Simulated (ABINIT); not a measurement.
# NaHO (R3m): G0W0 with ABINIT, start to end, part 3 of 3

Aim: the G0W0 gap of NaHO (R3m) on LDA, step by step.

ABINIT 10.8.3; LDA and many-body steps on it, plane waves. Known limits of the many-body steps: not at the basis limit; coarse k mesh.

So far. Step 3 (Bands along the symmetry lines): The gap is 3.075 eV, as in the run before at this level. Step 4 (Empty states on the mesh, 4×4×4 mesh, 33 bands): On this mesh the gap is 3.075 eV.

## Step 5: Screening, 4×4×4 mesh, 29 bands, screening to 106.1 eV

The RPA dielectric matrix is built and inverted for each q.

This step: RPA screening on LDA, plane waves, norm-conserving pseudopotentials.

Input file run.abi:

```
acell 3*1.0 Angstrom
rprim 
  1.905653384186 1.100229494321 2.540512334809
  -1.905653384186 1.100229494321 2.540512334809
  0.000000000000 -2.200458988704 2.540512334782
ntypat 3
znucl 11 1 8
natom 3
typat 1 2 3
xred 
  0.014030000000 0.014030000000 0.014030000000
  0.613306000000 0.613306000000 0.613306000000
  0.485869000000 0.485869000000 0.485869000000
pp_dirpath "pseudos"
pseudos "Na.upf, H.upf, O.upf"
ecut 38
ngkpt 4 4 4
nshiftk 1
shiftk 0 0 0
kptopt 1
chksymbreak 0
istwfk *1
occopt 1
irdwfk 1
optdriver 3
nband 29
ecuteps 3.9
inclvkb 2
awtr 1
symchi 1
indata_prefix "in"
outdata_prefix "out"
tmpdata_prefix "tmp"
```

The run is started by

```bash
$ OMP_NUM_THREADS=1 mpirun -n 4 abinit run.abi > log
```

Numbers of over 12 decimals in the logs are rounded to 6 here.

What it wrote:

```text
.Version 10.8.3 of ABINIT. v10.8.2 released Aug 2026.

 Symmetries : space group R3 m (#160); Bravais hR (rhombohedral)
[... echo of the input left out ...]
== DATASET  1 ==================================================================
-   mpi_nproc: 4, omp_nthreads: 1 (-1 if OMP is not activated)

--- !DatasetInfo
iteration_state: {dtset: 1, }
dimensions: {natom: 3, nkpt: 13, mband: 29, nsppol: 1, nspinor: 1, nspden: 1, mpw: 2428, }
cutoff_energies: {ecut:  38.0, pawecutdg:  -1.0, }
electrons: {nelect:   1.60000000E+01, charge:   0.00000000E+00, occopt:   1.00000000E+00, tsmear:   1.00000000E-02, }

 SCREENING: Calculation of the susceptibility and dielectric matrices

 Based on a program developped by R.W. Godby, V. Olevano, G. Onida, and L. Reining.
 Incorporated in ABINIT by V. Olevano, G.-M. Rignanese, and M. Torrent.
.Using double precision arithmetic ; gwpc =  8

[... cell and pseudopotentials left out ...]
--------------------------------------------------------------------------------

 ==== K-mesh for the wavefunctions ====
 Number of points in the irreducible wedge :    13
[... list of points left out ...]
 Together with  6 symmetry operations and time-reversal symmetry
 yields    64 points in the full Brillouin Zone.

 ==== Q-mesh for the screening function ====
 Number of points in the irreducible wedge :    13
[... list of points left out ...]
 Together with  6 symmetry operations and time-reversal symmetry
 yields    64 points in the full Brillouin Zone.

 setmesh: FFT mesh size selected  =    24x   24x   24
          total number of points  =        13824

 vcoul_init : cutoff-mode = AUXILIARY_FUNCTION
 q-points for optical limit:   1
     1)      0.000010    0.000020    0.000030

- screening: taking advantage of time-reversal symmetry
- Maximum band index for partially occupied states nbvw = 8
- Remaining bands to be divided among processors   nbcw = 21
- Number of bands treated by each node ~5

 Number of electrons calculated from density =   16.0000; Expected =   16.0000
 average of density, n =  0.074186
 r_s =    1.4764
 omega_plasma =   26.2735 [eV]

 calculating chi0 at frequencies [eV] :
  1    0.000000E+00    0.000000E+00
  2    0.000000E+00    2.627347E+01

--------------------------------------------------------------------------------
  q-point number  1        q = ( 0.000000, 0.000000, 0.000000) [r.l.u.]
--------------------------------------------------------------------------------
[... chi0 elements left out ...]
 For q-point:  0.000010 0.000020 0.000030
  dielectric constant =   2.3505
  dielectric constant without local fields =   2.5605

  Average fulfillment of the sum rule on Im[epsilon] for q-point    1 :     26.43  [%]
[... wings left out ...]
  q-point number  2        q = ( 0.250000, 0.000000, 0.000000) [r.l.u.]
--------------------------------------------------------------------------------
[... chi0 elements left out ...]
  Average fulfillment of the sum rule on Im[epsilon] for q-point    2 :     42.95  [%]

 [... 11 further q-points ...]
```

The job ended after 7 s (4 MPI ranks of Intel Xeon Platinum 8488C (Sapphire Rapids), shared host; peak memory 0.47 GiB; 27 s of CPU time).

Numbers from this step:

```
ε∞ with local fields, on this mesh, along the program's q direction : 2.350
the same without local fields                                       : 2.561
plasma frequency                                                    : 26.27 eV
plane waves in the screening matrix                                 : 77
```

Local fields lower ε∞ by 8 %. On a Γ-centred mesh this coarse the value itself is usually too large, while a short band sum pulls it down.

## Step 6: Self-energy, 4×4×4 mesh, 29 bands, screening to 106.1 eV

The self-energy is evaluated for the states that the input lists, and the levels follow from it, in one-shot runs by the linearised quasiparticle equation.

This step: G0W0 on LDA, plane waves, norm-conserving pseudopotentials.

run.abi, as its differences from that of step 5:

```diff
@@ -24,8 +24,15 @@
 irdwfk 1
-optdriver 3
+optdriver 4
 nband 29
+gwcalctyp 0
+ecutsigx 38
+symsigma 1
+nkptgw 1
+kptgw 
+  0.0000000000 0.0000000000 0.0000000000
+bdgw 
+  7 11
 ecuteps 3.9
-inclvkb 2
-awtr 1
-symchi 1
+irdscr 1
+ppmodel 1
 indata_prefix "in"
```

What it wrote:

```text
.Version 10.8.3 of ABINIT. v10.8.2 released Aug 2026.

 Symmetries : space group R3 m (#160); Bravais hR (rhombohedral)
[... echo of the input left out ...]
== DATASET  1 ==================================================================
-   mpi_nproc: 4, omp_nthreads: 1 (-1 if OMP is not activated)

--- !DatasetInfo
iteration_state: {dtset: 1, }
dimensions: {natom: 3, nkpt: 13, mband: 29, nsppol: 1, nspinor: 1, nspden: 1, mpw: 2428, }
cutoff_energies: {ecut:  38.0, pawecutdg:  -1.0, }
electrons: {nelect:   1.60000000E+01, charge:   0.00000000E+00, occopt:   1.00000000E+00, tsmear:   1.00000000E-02, }

 SIGMA: Calculation of the GW corrections

 Based on a program developped by R.W. Godby, V. Olevano, G. Onida, and L. Reining.
 Incorporated in ABINIT by V. Olevano, G.-M. Rignanese, and M. Torrent.
.Using double precision arithmetic ; gwpc =  8

[... cell and pseudopotentials left out ...]
--------------------------------------------------------------------------------

 ==== K-mesh for the wavefunctions ====
 Number of points in the irreducible wedge :    13
[... list of points left out ...]
 Together with  6 symmetry operations and time-reversal symmetry
 yields    64 points in the full Brillouin Zone.

 ==== Q-mesh for screening function ====
 Number of points in the irreducible wedge :    13
[... list of points left out ...]
 Together with  6 symmetry operations and time-reversal symmetry
 yields    64 points in the full Brillouin Zone.

 vcoul_init : cutoff-mode = AUXILIARY_FUNCTION
 q-points for optical limit:   1
     1)      0.000010    0.000020    0.000030
 setmesh: FFT mesh size selected  =    36x   36x   36
          total number of points  =        46656

 Number of electrons calculated from density =   16.0000; Expected =   16.0000
 average of density, n =  0.074186
 r_s =    1.4764
 omega_plasma =   26.2735 [eV]

 === KS Band Gaps ===
  >>>> For spin  1
   Minimum direct gap =   3.0749 [eV], located at k-point      :   0.0000  0.0000  0.0000
   Fundamental gap    =   3.0749 [eV], Top of valence bands at :   0.0000  0.0000  0.0000
                                       Bottom of conduction at :   0.0000  0.0000  0.0000
 SIGMA fundamental parameters:
 PLASMON POLE MODEL  1
 number of plane-waves for SigmaX                 2413
 number of plane-waves for SigmaC and W             77
 number of plane-waves for wavefunctions          2413
 number of bands                                    29
 number of independent spin polarizations            1
 number of spinorial components                      1
 number of k-points in IBZ                          13
 number of q-points in IBZ                          13
 number of symmetry operations                       6
 number of k-points in BZ                           64
 number of q-points in BZ                           64
 number of frequencies for dSigma/dE                 9
 frequency step for dSigma/dE [eV]                0.25
 number of omega for Sigma on real axis              0
 max omega for Sigma on real axis  [eV]           0.00
 zcut for avoiding poles [eV]                     0.10

 EPSILON^-1 parameters (SCR file):
 dimension of the eps^-1 matrix on file             77
 dimension of the eps^-1 matrix used                77
 number of plane-waves for wavefunctions          2413
 number of bands                                    29
 number of q-points in IBZ                          13
 number of frequencies                               2
 number of real frequencies                          1
 number of imag frequencies                          1

 matrix elements of self-energy operator (all in [eV])

 Perturbative Calculation

--- !SelfEnergy_ee
iteration_state: {dtset: 1, }
kpoint     : [   0.000,    0.000,    0.000, ]
spin       : 1
KS_gap     :    3.075
QP_gap     :    5.981
Delta_QP_KS:    2.906
data: !SigmaeeData |
     Band     E0 <VxcDFT>   SigX SigC(E0)      Z dSigC/dE  Sig(E)    E-E0       E
        7  -0.702 -18.927 -24.865   4.383   0.789  -0.268 -20.154  -1.227  -1.929
        8  -0.702 -18.927 -24.865   4.383   0.789  -0.268 -20.154  -1.227  -1.929
        9   2.373 -10.279  -5.721  -2.616   0.865  -0.156  -8.600   1.679   4.052
       10  12.151  -7.750  -2.331  -3.161   0.865  -0.157  -5.798   1.953  14.104
       11  12.151  -7.750  -2.331  -3.161   0.865  -0.157  -5.798   1.953  14.104

== END DATASET(S) ==============================================================
================================================================================

 -outvars: echo values of variables after computation  --------
           etotal      0.0000000000E+00
            nband          29
             nkpt          13
          spgroup         160
 [... the other variables as echoed above ...]

 Calculation completed.
```

The job ended after 2.4 s (4 MPI ranks; peak memory 0.12 GiB).

Numbers from this step:

* G0W0 gap on the points computed: 5.981 eV
* starting gap on the mesh: 3.075 eV
* k of the valence top: 0, 0, 0
* k of the conduction bottom: 0, 0, 0
* Z at the valence top: 0.789
* Z at the conduction bottom: 0.865
* least direct G0W0 gap on the computed points: 5.981 eV

The gap on the mesh goes from 3.07 eV to 5.98 eV, a correction of +2.91 eV.

Limits: finite bands, cutoff and mesh; coarse k mesh. v1 is the top filled band, c1 the lowest empty one. Levels before and after the correction, in eV, zero at the valence-band top of each column:

```
           conduction bottom  valence top
Kohn-Sham               3.07         0.00
     G0W0               5.98         0.00
```

```
             level  energy (eV)
Kohn-Sham  Γ v2-v1        0.000
Kohn-Sham     Γ c1        3.075
Kohn-Sham  Γ c2-c3       12.854
     G0W0  Γ v2-v1        0.000
     G0W0     Γ c1        5.981
     G0W0  Γ c2-c3       16.033
```

## Step 7: Where the time went

Times are wall times on 4 MPI ranks of Intel Xeon Platinum 8488C (Sapphire Rapids), shared host, good to a factor of about two.

```
                          step   time  share  memory (GiB)
                  ground state  8.6 s   28 %          0.31
bands along the symmetry lines    7 s   23 %           0.3
      empty states on the mesh  5.4 s   18 %          0.29
                     screening    7 s   23 %          0.47
                   self-energy  2.4 s    8 %          0.12
```

## Step 8: Outcome

| Quantity | Value |
| --- | --- |
| LDA gap | 3.07 eV, direct |
| G0W0 gap on the mesh | 5.98 eV |
| GW settings | 4×4×4 mesh, 29 bands, screening to 106.1 eV, Godby-Needs plasmon pole |
| known limits | not at the basis limit; coarse k mesh |

What this shows: G0W0 moves the gap on the mesh from 3.07 eV to 5.98 eV (+2.91 eV), with Z of 0.79 and 0.86 at the edges. Local fields lower the RPA ε∞ on this mesh from 2.56 to 2.35; a Γ-centred mesh this coarse tends to raise both, most where the direct gap is narrow, while a short band sum lowers them. Only 1 of the mesh's irreducible points was corrected, so a valley elsewhere could overtake. Bands and cutoff are finite, so the gap is not at the basis limit. The miss can reach some tenths of an eV and take either sign; the mesh is an error of its own. In the G0W0 run levels were corrected at 1 k point alone, so a gap called «on the mesh» is the least over those, and an edge elsewhere would be missed. The 4×4×4 mesh is coarse for this cell, which bears on the long-range parts of exchange and screening.

[Paths, hosts, dates, memory and timing lines, banners, echoed tables and standing remarks are left out of the program output.]

[Logs are printed without paths, hosts, clocks, repeated set-up lines and the standing remarks that a program may print on its own settings, such as how far it seeks lower states.]

[Runs of the session that timed out or met a known fault of the program may be left out.]

[Hosts, paths, dates, database ids (printed as entryN), source tags and the programs' standing remarks are cut or masked in the printed files.]

[G0W0 gaps are taken among the corrected bands and points alone; a level outside them can change the order at an edge.]

[Where the unnamed code stands beside ABINIT at settings called matched, ABINIT's density can come from a denser mesh and the files from another edition; pairs whose starting gaps differed by over 0.03 eV were left out, so agreement reads better than it is.]
